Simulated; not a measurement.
# P_S (+1) in a 54-atom cell of ZnS (F-43m), part 2 of 2

Aim: the structure, spin and electronic states of P_S in ZnS (F-43m) with charge +1. The model is a cell of 54 host atoms with 1 S taken out and 1 P put in.

Plane-wave PAW DFT, r2SCAN; relaxation and single points of a defect supercell at fixed charge in a uniform background.

So far: The starting structure; Geometry, r2SCAN.

## Step 2: Geometry, r2SCAN (continued)

Level of this step: plane-wave PAW DFT, r2SCAN; relaxation of all atoms of a defect supercell at fixed charge in a uniform background; PAW set soft_1.

Relaxation path:

```
step  energy less that of the first step (eV)  largest force component (eV/Å)
   1                                   0.0000                          0.8299
   2                                  -0.4721                          0.4134
   3                                  -0.4407                          0.7752
   4                                  -0.6523                          0.0894
   5                                  -0.6564                          0.0268
   6                                  -0.6571                          0.0115
   7                                  -0.6571                          0.0044
   8                                  -0.6571                          0.0051
   9                                  -0.6572                          0.0055
  10                                  -0.6572                          0.0096
  11                                  -0.5326                          0.6251
  12                                  -0.6573                          0.0096
  13                                  -0.6576                          0.0198
  14                                  -0.6579                          0.0222
  15                                  -0.4849                          0.7179
  16                                  -0.6581                          0.0188
```

Relaxation steps 3, 11, 15 were tried and not accepted.

The atoms that moved most (Å, from the sites as typed, ahead of the random displacement, the mean shift of all atoms taken out):

```
atom      dx      dy      dz  length
Zn33   0.058  -0.066  -0.035   0.094
Zn17  -0.029  -0.069  -0.023   0.079
Zn29   0.057  -0.029  -0.041   0.076
 P10  -0.020   0.041   0.027   0.053
 S48  -0.030   0.007   0.033   0.045
  S6   0.002   0.036  -0.023   0.043
Zn35  -0.028  -0.013  -0.016   0.034
 S14   0.014  -0.018   0.025   0.034
```

The largest force component ends at 0.0188 eV/Å, within the tolerance of 0.02 eV/Å. The energy fell by 0.66 eV, counted from the randomly displaced start.

Neighbours of P10 at the end:

```
atom  distance (Å)
Zn35         2.274
Zn29         2.291
Zn33         2.320
Zn17         2.422
 S26         3.747
 S22         3.755
 S28         3.791
 S48         3.800
 S12         3.814
 S16         3.822
  S4         3.828
  S8         3.838
  S6         3.843
 S52         3.844
 S14         3.852
```

## Step 3: Levels and charges at this geometry

Defect states can disperse in a cell of this size, so the energy is taken again at a 2×2×2 shifted mesh, on the relaxed structure. This run also reports how far each state near the gap is spread.

The sampling is now a 2×2×2 shifted mesh.

Contents of qp1.point/input.yaml:

```yaml
crystal:
  checkpoint: "../qp1.relax.run"
  host: checkpoint
total_charge: 1
basis:
  ecutwfc: 500
  xc_grid: 2
hamiltonian:
  xc: r2scan
  pseudopotentials: { kind: paw, paw: { folder: soft_1 } }
kpoints:
  mp_grid: { grid: [2, 2, 2], shift: [0.5, 0.5, 0.5] }
scf:
  occupations: { method: fermi_dirac, width: 0.01 }
  max_iter: 60
output:
  forces: true
  eigenvalues: true
  charged_corrections:
    epsilon: 6.09
    static_epsilon: 9.21
    defect_position: [0.25, 0.583333, 0.583333]
  eigenstates: { localisation: true }
  populations: true
  band_densities: [{ bands: [v1, v1] }, { bands: [c1, c1] }]
  write_density: true
  write_potential: true
  volumetric_format: npy
checkpoint:
  read: "../qp1.relax.run"
  write: "../qp1.point.run"
  compress: false
  write_wavefunctions: false
  write_every: 100000
```

Launch:

```sh
$ dft run input.yaml --threads 4 --pin off --max-ram 15073MiB --backend cpu --events-out ev --progress --plain --runs-dir out
```

Numbers of over 12 decimals in the logs are rounded to 6 here.

The log of the run:

```text
[...]
crystal.checkpoint: the structure is that of <dir>, a `relax` run, at its step 16: its result, under r2scan at a charge of 1 e; 54 atoms read, 0 with a starting moment; crystal.structure_sha256 for this input is
[...]
Crystal: 54 atoms, lattice volume = 1057.178 Å³
Basis set: ecut = 500 eV, 26813 PW (Γ), exchange–correlation on 180×180×180 points (8 copies of the dense FFT grid, shifted against one another)
Bands: 296, of which v1, the nominal top of the filled ones, is band 242 counted from 1 (241 counted from 0)
Symmetry: 1 space group operations
[...]
k-points: 4 of 8 (time reversal used)
[...]
Stability of the state it starts from, as read at its close in the unpolarized treatment: not read negative (Ritz values of 1 − χ₀K, real part plus size of imaginary part, from 0.88 to 1.2, by its mixing steps under no symmetry)
[...]
SCF iter  11: F=-114159.441094 eV  HF=-114159.441094 eV  |F-HF|=6.04e-8  |Δ(HF+E_count)|=   2.69e-8  Δρ=1.84e-6  dr2=8.10e-8  dr2_τ=3.45e-10  ethr=2.07e-11  ⟨swp⟩=22.5  Hψ=12227  notcnv=0
SCF 1 converged in 11 iterations: F = -114159.441094 eV  dr2 = 8.10e-8
[...]
SCF converged after 11 iterations
Free energy (F): -114159.441094 eV
[...]
Internal energy: -114159.437767 eV  (E = F + TS)
E sigma→0 (E₀):  -114159.439430 eV
Entropy (-TS):   -0.003327 eV (-0.062 meV/atom)
Fermi energy:    5.553076 eV
[...]
--- Forces (eV/Å), atoms counted from 1 ---
  atom   1  Zn     0.02503193     0.01681544     0.00607266
  atom   2  S     -0.03306546    -0.02793180    -0.02480694
  [... 1 atom left out ...]
  atom   4  S      0.03313847    -0.02306994     0.00546483
  [... 5 atoms left out ...]
  atom  10  P      0.29027256    -0.20971540    -0.02101564
  [... 6 atoms left out ...]
  atom  17  Zn    -0.03166715     0.17390120     0.07803653
  [... 4 atoms left out ...]
  atom  22  S      0.06977423    -0.07979748    -0.05307909
  [... 3 atoms left out ...]
  atom  26  S      0.01646072    -0.07404836    -0.02300915
  [... 2 atoms left out ...]
  atom  29  Zn    -0.25246460     0.16566687    -0.07750595
  [... 3 atoms left out ...]
  atom  33  Zn    -0.19066950     0.07291272     0.08719238
  [... 1 atom left out ...]
  atom  35  Zn     0.04129617     0.04211386     0.03545356
  [... 12 atoms left out ...]
  atom  48  S      0.04323240    -0.03205255    -0.09859566
  [... 3 atoms left out ...]
  atom  52  S      0.00368358    -0.06795857    -0.00356582
  [... 2 atoms left out ...]
  max |Σ_I F_I| component: 1.09e-3 eV/Å
--- Charged-cell corrections in eV (Makov–Payne, q = +1.000 e, ε = 6.090 of the electrons, 9.210 with the ions) ---
[...]
E_corr1          = +0.335193  (monopole, q²α_M/2εL)
  F Makov-Payne    = n/a  (the rows are of the electrons' constant alone; dft place-levels tells what screens the charge)
[...]
--- Band table (eV) ---
[...]
[... further k-points left out ...]
--- Löwdin populations: 54 sites ---
  site symbol       q [e]
     0     Zn     10.6716
     1      S      7.1082
  [... 1 atom left out ...]
     3      S      7.1030
  [... 5 atoms left out ...]
     9      P      6.2055
  [... 6 atoms left out ...]
    16     Zn     10.6807
  [... 4 atoms left out ...]
    21      S      7.0651
  [... 3 atoms left out ...]
    25      S      7.0621
  [... 2 atoms left out ...]
    28     Zn     10.6762
  [... 3 atoms left out ...]
    32     Zn     10.6772
  [... 1 atom left out ...]
    34     Zn     10.6762
  [... 12 atoms left out ...]
    47      S      7.0660
  [... 3 atoms left out ...]
    51      S      7.0702
  [... 2 atoms left out ...]
  spilling = 0.010493 (of n_electrons = 484.000000)
--- Band densities, each state counted as filled ---
  window                                       electrons  max residual (eV)  cut levels
  bands: [v1, v1]                               2.000000             1.8e-5           0
  bands: [c1, c1]                               2.000000             1.5e-4           0
```

Elapsed: 3.9 min, on 4 threads of Arm Neoverse V1, shared host; peak memory 7.1 GiB.

Under r2SCAN at a 2×2×2 shifted mesh the largest force component on this structure is 0.29 eV/Å, so it isn't at rest in these settings.

States next to the filling edge at the first k-point, on the run's own zero (eigenstates.tsv). The participation number counts the atoms that a state is spread over, of 54; bands count from 0.

```
spin  band  energy (eV)  occupation  participation  largest share on  share
both   235        4.930        2.00           33.8               S38   0.06
both   236        4.988        2.00           35.9               S50   0.05
both   237        4.992        2.00           35.9               S54   0.05
both   238        5.247        2.00           27.2               P10   0.12
both   239        5.287        2.00           28.2               P10   0.11
both   240        5.301        2.00           10.4               P10   0.26
both   241        5.646        0.00           20.5               P10   0.16
both   242        5.725        0.00           13.0               P10   0.23
both   243        8.785        0.00           52.4               Zn1   0.02
both   244        9.486        0.00           52.7               Zn7   0.02
both   245        9.647        0.00           51.7               Zn7   0.03
```

Valence electrons by atom (Löwdin), nearest atoms first, with the excess over far atoms of the same element, which can also hold differences between inequivalent host sites (the log counts sites from 0):

```
atom  distance from the centre (Å)  electrons  excess
 P10                          0.05      6.206       -
Zn35                          2.30     10.676   0.006
Zn29                          2.31     10.676   0.006
Zn33                          2.32     10.677   0.007
Zn17                          2.37     10.681   0.010
 S48                          3.77      7.066  -0.046
 S26                          3.78      7.062  -0.050
 S22                          3.80      7.065  -0.047
```

Electrostatic potential energy in the ac plane at fractional y = 0.583, through the centre, with atoms of S and P within 0.45 Å of it. With pseudopotentials it is smooth inside the atoms' cores, unlike the true potential.

Ten even steps from '0' (-37 eV) to '9' (11 eV), each cell a mean:
```
87788621268877885113787788841258
89999711115899985011279999830113
69999961102899998411048999972100
79999997435899999864368999998533
89999999988999999998889999999988
89999999988899999999888999999998
56899999986568999999755799999987
54688877887447888778864589877887
87788621258777885113787788731258
89999710005899985011179999830114
79999961001799998411048999972101
79999997434799999864368999997534
89999999988899999998889999999988
88999999988899999999888999999998
56899999986679999999755799999987
54689877887568987678864589877888
87788621368888884113787788731258
89999711116999985021279999830104
79999951103899998310059999972101
79999997435899999864479999998534
89999999988999999998889999999988
88999999988899999999888999999998
55899999986568999999755789999997
54689877887447888778864579887888
```
Columns run along a (11.4 Å; values clipped at the 3rd and 97th percentile), rows up along c (11.4 Å). Atoms in or near the plane, at fractional coordinates: S at (0.25, 0.25), P at (0.26, 0.58), S at (0.25, 0.92), S at (0.58, 0.25), S at (0.59, 0.58), S at (0.59, 0.92), S at (0.92, 0.25), S at (0.92, 0.58), S at (0.92, 0.91).

Valence density in the ac plane at fractional y = 0.583, through the centre, with atoms of S and P within 0.45 Å of it. It is the smooth field of the valence electrons, not physical close to the nuclei.

Values in units of 1e-1 e/Å³, 13 rows by 16 columns, each cell a mean:
```
3.4 2.5 5.5 9.5 8.4 4.9 2.6 3.5 9.6 8.1 6.8 2.8 2.5 7.5 8.6 8.1
4.7 0.9 1.6 6.7 8.8 7.2 1.4 1.0 5.0 8.0 9.2 2.5 0.8 3.1 7.7 9.3
3.2 0.8 0.4 1.2 3.9 4.0 1.3 0.4 0.7 2.9 4.7 2.1 0.5 0.5 2.0 4.8
4.5 2.0 1.4 1.7 2.5 5.1 3.2 1.5 1.8 1.9 3.8 4.1 1.6 1.7 1.7 2.9
4.2 3.2 4.2 5.4 5.8 4.9 4.0 3.8 8.7 8.2 5.2 3.8 3.1 7.4 8.4 6.2
3.9 1.2 2.6 5.1 3.8 5.2 1.7 1.7 7.2 6.8 8.9 2.4 1.2 5.4 7.3 9.1
3.6 0.7 0.5 2.2 5.2 4.4 1.3 0.4 1.3 5.3 6.7 2.3 0.5 0.8 4.2 7.5
3.5 1.3 0.8 1.0 2.2 3.8 1.9 0.9 0.9 1.4 3.5 2.9 1.0 0.8 1.1 2.7
5.1 3.5 4.4 6.5 4.9 4.1 3.3 3.4 6.6 6.0 4.1 4.9 3.1 5.5 6.2 4.1
3.4 1.7 4.7 8.9 7.9 5.5 1.5 2.7 8.9 6.7 7.8 2.2 1.9 7.4 7.3 8.8
4.1 0.8 0.9 4.8 8.9 6.5 1.3 0.6 3.0 7.8 7.9 2.1 0.5 1.7 6.6 9.3
2.9 1.0 0.5 0.8 2.5 3.5 1.5 0.5 0.6 1.7 3.4 2.0 0.6 0.5 1.2 3.1
5.5 3.2 2.9 3.8 3.1 5.1 4.3 2.5 3.7 3.3 4.1 5.2 2.4 2.9 3.2 3.0
```
Columns run along a (11.4 Å), rows up along c (11.4 Å). Atoms in or near the plane, at fractional coordinates: S at (0.25, 0.25), P at (0.26, 0.58), S at (0.25, 0.92), S at (0.58, 0.25), S at (0.59, 0.58), S at (0.59, 0.92), S at (0.92, 0.25), S at (0.92, 0.58), S at (0.92, 0.91).

From the caveats of place-levels on the r2SCAN run of this state at a 2×2×2 shifted mesh, each cut to its opening words:

- charge +1: it parts from the run at its places by a charge that spreads by about 2.2 Å along one vector (1.6 Å or more is wide), by the spins about the atoms, where the [...]
- charge +1: a band-filling correction moves a carrier to the host's band edge, which changes its energy by -0.075 eV
- charge +1: its alignment with the host at atomic sites is doubtful: the mean over the far sites moves by -0.0761 eV from their farther parts to their nearer, more than [...]

## Step 4: Outcome

```json
{
 "charge": "+1",
 "total moment": "none, the run has no spin polarisation",
 "energy gained in the first finished relaxation of this state as set up": "0.66 eV, from the randomly displaced start",
 "largest displacement from the ideal sites": "0.09 Å",
 "neighbours of P10": "Zn 2.27, Zn 2.29, Zn 2.32, Zn 2.42, S 3.75, S 3.75, S 3.79, S 3.80, S 3.81 Å",
 "move of P10 off its site": "0.05 Å",
 "states at the filling edge": "filled in part"
}
```

What this shows: At charge +1 the cell relaxes by 0.66 eV from its start (a figure that depends in part on that start) in its first finished relaxation; after the last one (r2SCAN) atoms stand up to 0.09 Å from the ideal sites. place-levels (r2SCAN) holds charge +1 at 0 μB (lowest) and 2 μB (0.04 eV over the lowest), and puts (+1/0) at 0.00 eV (with band filling) above the valence top, with a gap of 2.70 eV. The energy fell by 0.658 eV from the randomly displaced start; against the sites as typed, Zn33 ends farthest off, by 0.09 Å, once the mean shift is taken out. Against a neutral run at the same places, place-levels reads the difference in charge as wide (2.24 Å where it is widest against the cell, wide from 1.62 Å); the carrier so read can be that of either run. Under r2SCAN at a 2×2×2 shifted mesh, some levels at the filling edge are filled in part, under a smearing of 0.01 eV. Under r2SCAN at a 2×2×2 shifted mesh, the place-levels run that reads this state adds a band-filling term of -0.07 eV, which it does where it finds carriers beyond a band edge of the host. Keep in mind: r2SCAN makes the gap too small and tends to spread out bound carriers; force components of up to 0.29 eV/Å remain in a run at the final settings.

[Logs are printed without paths, hosts, clocks, repeated set-up lines and the standing remarks that a program may print on its own settings, such as how far it seeks lower states.]

[Hosts, paths, dates, database ids (printed as entryN), source tags and the programs' standing remarks are cut or masked in the printed files.]

[A defect's name tells the site on which it was built; relaxed atoms can leave that site.]

[For some hosts the program warned that the k-mesh of the response run may be too coarse for force constants and the static dielectric constant; such warnings are not shown here.]
